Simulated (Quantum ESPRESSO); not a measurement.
# Bands by layer and vacuum level of the (100) face of wurtzite AlN (12-atom slab), part 5 of 5

Wanted: the bands by layer, the work function or ionisation potential, and valence spectra of the (100) face of wurtzite AlN (12-atom slab).

Quantum ESPRESSO 7.5; DFT, PBEsol, plane waves, ultrasoft GBRV pseudopotentials, scalar-relativistic.

So far: The starting structure; Relaxation; Self-consistent run; Planar potential and vacuum level; Projected DOS and spectra; Bands by layer.

**6. Bands by layer (continued)**

A(k,E), top over k along the path and E. Zero: valence-band maximum.

Values in eV⁻¹, 12 rows by 16 columns, each cell a mean:
```
0.83 0.69 0.67 0.89 0.79 0.77 0.82 0.98 1.12 0.91 0.67 0.61 1.03 1.14 1.00 0.92
0.37 0.37 0.28 0.30 0.48 0.65 0.63 0.55 0.51 0.27 0.26 0.56 0.63 0.62 0.34 0.31
0.76 0.78 0.80 0.46 0.10 0.07 0.13 0.25 0.36 0.73 0.80 0.77 0.70 0.69 0.68 0.73
0.03 0.03 0.06 0.39 0.73 0.72 0.72 0.64 0.52 0.16 0.06 0.04 0.04 0.05 0.05 0.03
0.02 0.02 0.02 0.03 0.05 0.07 0.04 0.03 0.03 0.03 0.02 0.02 0.02 0.02 0.02 0.02
0.05 0.05 0.06 0.08 0.09 0.09 0.07 0.06 0.06 0.06 0.07 0.08 0.08 0.08 0.06 0.05
0.81 0.79 0.85 1.08 1.59 1.81 1.59 1.40 1.34 0.86 0.81 0.82 0.80 0.80 0.81 0.83
0.68 1.01 1.17 1.35 1.03 0.87 1.01 0.97 1.13 1.60 1.67 1.70 1.75 1.54 1.28 0.73
1.07 0.84 0.77 0.81 0.95 1.05 1.24 1.47 1.17 0.99 0.64 0.58 0.71 1.05 0.87 1.00
1.29 1.14 1.06 1.06 0.79 0.62 0.45 0.49 0.79 0.87 0.66 0.54 0.38 0.22 0.71 1.25
0.92 1.10 1.29 0.70 0.28 0.27 0.54 0.74 0.60 0.77 1.33 0.85 0.34 0.27 0.72 0.95
0.66 0.55 0.30 0.43 0.74 0.77 0.61 0.38 0.44 0.39 0.37 0.90 1.39 1.42 1.01 0.69
```
Columns: k along the path (Å⁻¹) from 0 to 3.28 (not evenly spaced); rows upwards: E (eV) from -6.13 to 6.53.

A(k,E), middle over k along the path and E. Zero: valence-band maximum.

Values in eV⁻¹, 12 rows by 16 columns, each cell a mean:
```
0.92 0.84 0.72 0.77 0.86 0.84 0.63 0.72 0.91 0.86 0.97 0.82 0.96 0.98 0.97 0.98
0.44 0.46 0.43 0.39 0.41 0.50 0.65 0.72 0.72 0.37 0.33 0.58 0.48 0.45 0.31 0.36
0.25 0.18 0.14 0.09 0.04 0.03 0.05 0.06 0.06 0.09 0.11 0.20 0.34 0.39 0.33 0.27
0.02 0.02 0.02 0.09 0.19 0.21 0.16 0.09 0.07 0.03 0.02 0.02 0.02 0.03 0.03 0.02
0.01 0.01 0.01 0.02 0.03 0.03 0.02 0.02 0.02 0.02 0.02 0.01 0.02 0.02 0.01 0.01
0.02 0.03 0.04 0.05 0.06 0.06 0.05 0.05 0.04 0.04 0.04 0.04 0.04 0.03 0.03 0.02
0.19 0.27 0.51 0.85 1.16 1.46 1.03 0.80 0.76 0.46 0.36 0.30 0.27 0.25 0.20 0.18
1.22 1.29 1.11 1.28 1.49 1.32 1.84 1.90 1.95 1.93 1.85 1.91 1.83 1.57 1.68 1.32
1.05 1.10 1.07 1.06 0.64 0.58 0.72 1.16 0.94 1.28 0.79 0.79 1.16 1.58 0.98 0.90
1.21 1.02 1.24 1.11 1.05 0.94 0.66 0.38 0.70 0.61 0.93 0.71 0.42 0.22 0.79 1.29
1.39 1.43 1.16 0.59 0.28 0.29 0.42 0.60 0.38 0.56 1.04 0.79 0.24 0.20 0.79 1.34
0.53 0.49 0.46 0.59 0.77 0.78 0.82 0.68 0.79 0.72 0.61 1.03 1.64 1.68 1.12 0.57
```
Columns: k along the path (Å⁻¹) from 0 to 3.28 (not evenly spaced); rows upwards: E (eV) from -6.13 to 6.53.

Peaks of A(k,E) at the labelled points: for each region the eleven nearest the zero at most, each over 6 % of that point's highest, and the highest may be left out; weight and spread sum the levels within three half widths or 0.3 eV, so near peaks share levels. Peaks of the spectral function, the first 40 of 132 rows:

```tsv
point	weight on	E (eV)	A (1/eV)	weight near the peak	rms spread of levels (eV)
X	total	-5.63	8.065	2	0
X	total	-4.67	8.299	2	0
X	total	-4.11	8.87	4	0.13
X	total	-3.87	8.784	4	0.13
X	total	-3.19	8.274	2	0
X	total	-2.33	8.49	2	0
X	total	-1.99	8.581	2	0
X	total	-1.39	8.235	2	0
X	total	-0.27	7.993	2	0
X	total	4.05	7.98	2	0
X	total	5.51	8.139	2	0
X	top	-5.63	2.908	0.723	0
X	top	-4.67	2.055	0.487	0
X	top	-4.11	2.965	1.382	0.13
X	top	-3.85	3.104	1.382	0.13
X	top	-3.19	2.623	0.632	0
X	top	-2.33	3.112	0.744	0
X	top	-1.99	2.561	0.59	0
X	top	-1.39	1.936	0.463	0
X	top	-0.27	3.688	0.927	0
X	top	4.05	3.43	0.861	0
X	top	5.51	2.47	0.605	0
X	middle	-5.63	2.248	0.554	0
X	middle	-4.67	4.189	1.026	0
X	middle	-4.11	2.941	1.237	0.13
X	middle	-3.87	2.579	1.237	0.13
X	middle	-3.19	3.028	0.735	0
X	middle	-2.31	2.272	0.512	0
X	middle	-1.99	3.459	0.82	0
X	middle	-1.39	4.364	1.074	0
X	middle	-0.27	0.616	0.146	0
X	middle	4.05	1.118	0.278	0
X	middle	5.51	3.194	0.789	0
Γ	total	-2.53	4.78	2	0.107
Γ	total	-2.31	5.34	3	0.158
Γ	total	-2.15	5.065	2	0.086
Γ	total	-1.43	4.996	2	0.096
Γ	total	-1.23	5.346	3	0.17
Γ	total	-1.01	5.302	3	0.194
Γ	total	-0.77	5.416	3	0.2
```

States with weight above 0.08 nearest the zero at X of the zone, within the window kept, -6.2 to 6.5 eV (levels that the program groups as degenerate share a row):

```tsv
E (eV)	weight, total	weight, top	weight, middle
-4.67	2.00	0.49	1.03
-4.12	2.00	0.67	0.66
-3.86	2.00	0.71	0.57
-3.19	2.00	0.63	0.73
-2.32	2.00	0.74	0.51
-2.00	2.00	0.59	0.82
-1.39	2.00	0.46	1.07
-0.26	2.00	0.93	0.15
4.05	2.00	0.86	0.28
5.51	2.00	0.60	0.79
```

States with weight above 0.08 nearest the zero at Γ of the zone, within the window kept, -6.2 to 6.5 eV (levels that the program groups as degenerate share a row):

```tsv
E (eV)	weight, total	weight, top	weight, middle
-2.14	1.00	0.32	0.35
-1.43	1.00	0.12	0.75
-1.24	1.00	0.29	0.41
-1.01	1.00	0.44	0.12
-0.76	1.00	0.20	0.59
-0.52	1.00	0.24	0.52
-0.44	1.00	0.49	0.01
-0.33	1.00	0.46	0.08
-0.23	1.00	0.31	0.39
-0.06	1.00	0.39	0.21
```

States with weight above 0.08 nearest the zero at Y of the zone, within the window kept, -6.2 to 6.5 eV (levels that the program groups as degenerate share a row):

```tsv
E (eV)	weight, total	weight, top	weight, middle
-4.13	2.00	0.80	0.40
-3.36	2.00	0.64	0.72
-2.22	2.00	0.92	0.15
-2.00	2.00	0.54	0.92
-1.55	2.00	0.71	0.58
-1.24	2.00	0.25	1.50
-0.54	2.00	0.82	0.35
-0.29	2.00	0.77	0.46
3.34	2.00	0.94	0.11
5.17	2.00	0.58	0.84
```

States with weight above 0.08 nearest the zero at S of the zone, within the window kept, -6.2 to 6.5 eV (levels that the program groups as degenerate share a row):

```tsv
E (eV)	weight, total	weight, top	weight, middle
-5.54	2.00	0.15	1.69
-5.28	2.00	0.91	0.18
-2.88	2.00	0.70	0.59
-2.22	2.00	0.39	1.22
-1.68	2.00	0.90	0.20
-1.51	2.00	0.41	1.19
-1.14	2.00	0.72	0.56
-0.06	2.00	0.89	0.22
3.85	2.00	0.78	0.44
5.27	2.00	0.74	0.52
```

**7. Summary of results**

```yaml
ionisation_potential: 5.61 eV
electron_affinity_kohn_sham: 3.11 eV
states_held_at_the_top: -0.44 eV at Γ (49 % on each face); -2.31 eV at Γ (49 % on each face)
```

In words: The valence top of the (100) face of wurtzite AlN (12-atom slab) lies 5.61 eV below the vacuum and the lowest empty level 3.11 eV. The gap on the path is indirect, from a point between X and Γ to Γ. 2 levels of weight over 0.3 between −3.0 and 3.0 eV at the labelled points keep to the outer layers (over 36 % in the top region, under 6 % in the middle), as surface states do (in so thin a slab a quantum-well level with a node in the middle can look the same); of these the nearest to the zero is at -0.44 eV (Γ). At 21.2 eV the valence spectrum has its highest listed peaks within 10.8 eV at 0.2 eV (N 2p), 1.2 eV (N 2p), 2.1 eV (N 2p) and 5.0 eV (N 2p). At 1486.7 eV the valence spectrum has its highest listed peaks within 13 eV at 5.0 eV (Al 3s) and 12.6 eV (N 2s). The shell named is the one with most of the intensity, cross sections included, not always the one with most states there. In the main run, from 1486.7 eV towards hard X-rays the Al 3s share grows by 13 points, as its cross section falls more slowly with photon energy than those of the shells it gains on. The slab's own atoms span 6.2 Å, so bulk bands appear as a few quantum-well levels, and states of the two faces can mix. The affinity uses the Kohn–Sham gap, which is too small, so the true affinity is lower and the true ionisation potential usually higher.

Wall times in the study that this comes from, which may hold more runs than are used here (PBEsol, AlN, 12 atoms, cutoff 544.2 eV), on shared hosts:

| program | run | k-mesh | hardware | wall time |
| --- | --- | --- | --- | --- |
| Quantum ESPRESSO's pw.x | relaxation of atoms | 8×4×1 | 4 MPI ranks of Intel Xeon at 2.70GHz | 11 min |
| Quantum ESPRESSO's pw.x | SCF | 8×6×1 | 4 MPI ranks of Intel Xeon at 2.70GHz | 86 s |
| Quantum ESPRESSO's pp.x and average.x | post-processing | 8×6×1 | 1 thread of Intel Xeon at 2.70GHz | 3.8 s |
| Quantum ESPRESSO's projwfc.x | projections | 8×6×1 | 4 MPI ranks of Intel Xeon at 2.70GHz | 2.8 s |
| Quantum ESPRESSO's pw.x | bands at fixed density | – | 4 MPI ranks of Intel Xeon at 2.70GHz | 57 s |

Each time is that of one step. Some steps read the files of earlier runs, which need not all be listed here.

[Logs are printed without paths, hosts, clocks, repeated set-up lines and the standing remarks that a program may print on its own settings, such as how far it seeks lower states.]

[Hosts, paths, dates, database ids (printed as entryN), source tags and the programs' standing remarks are cut or masked in the printed files.]

[Maps of the electrostatic potential energy from the unnamed code leave out the sawtooth potential of an applied field or a dipole correction, so their vacuum need not be flat; work functions include it.]
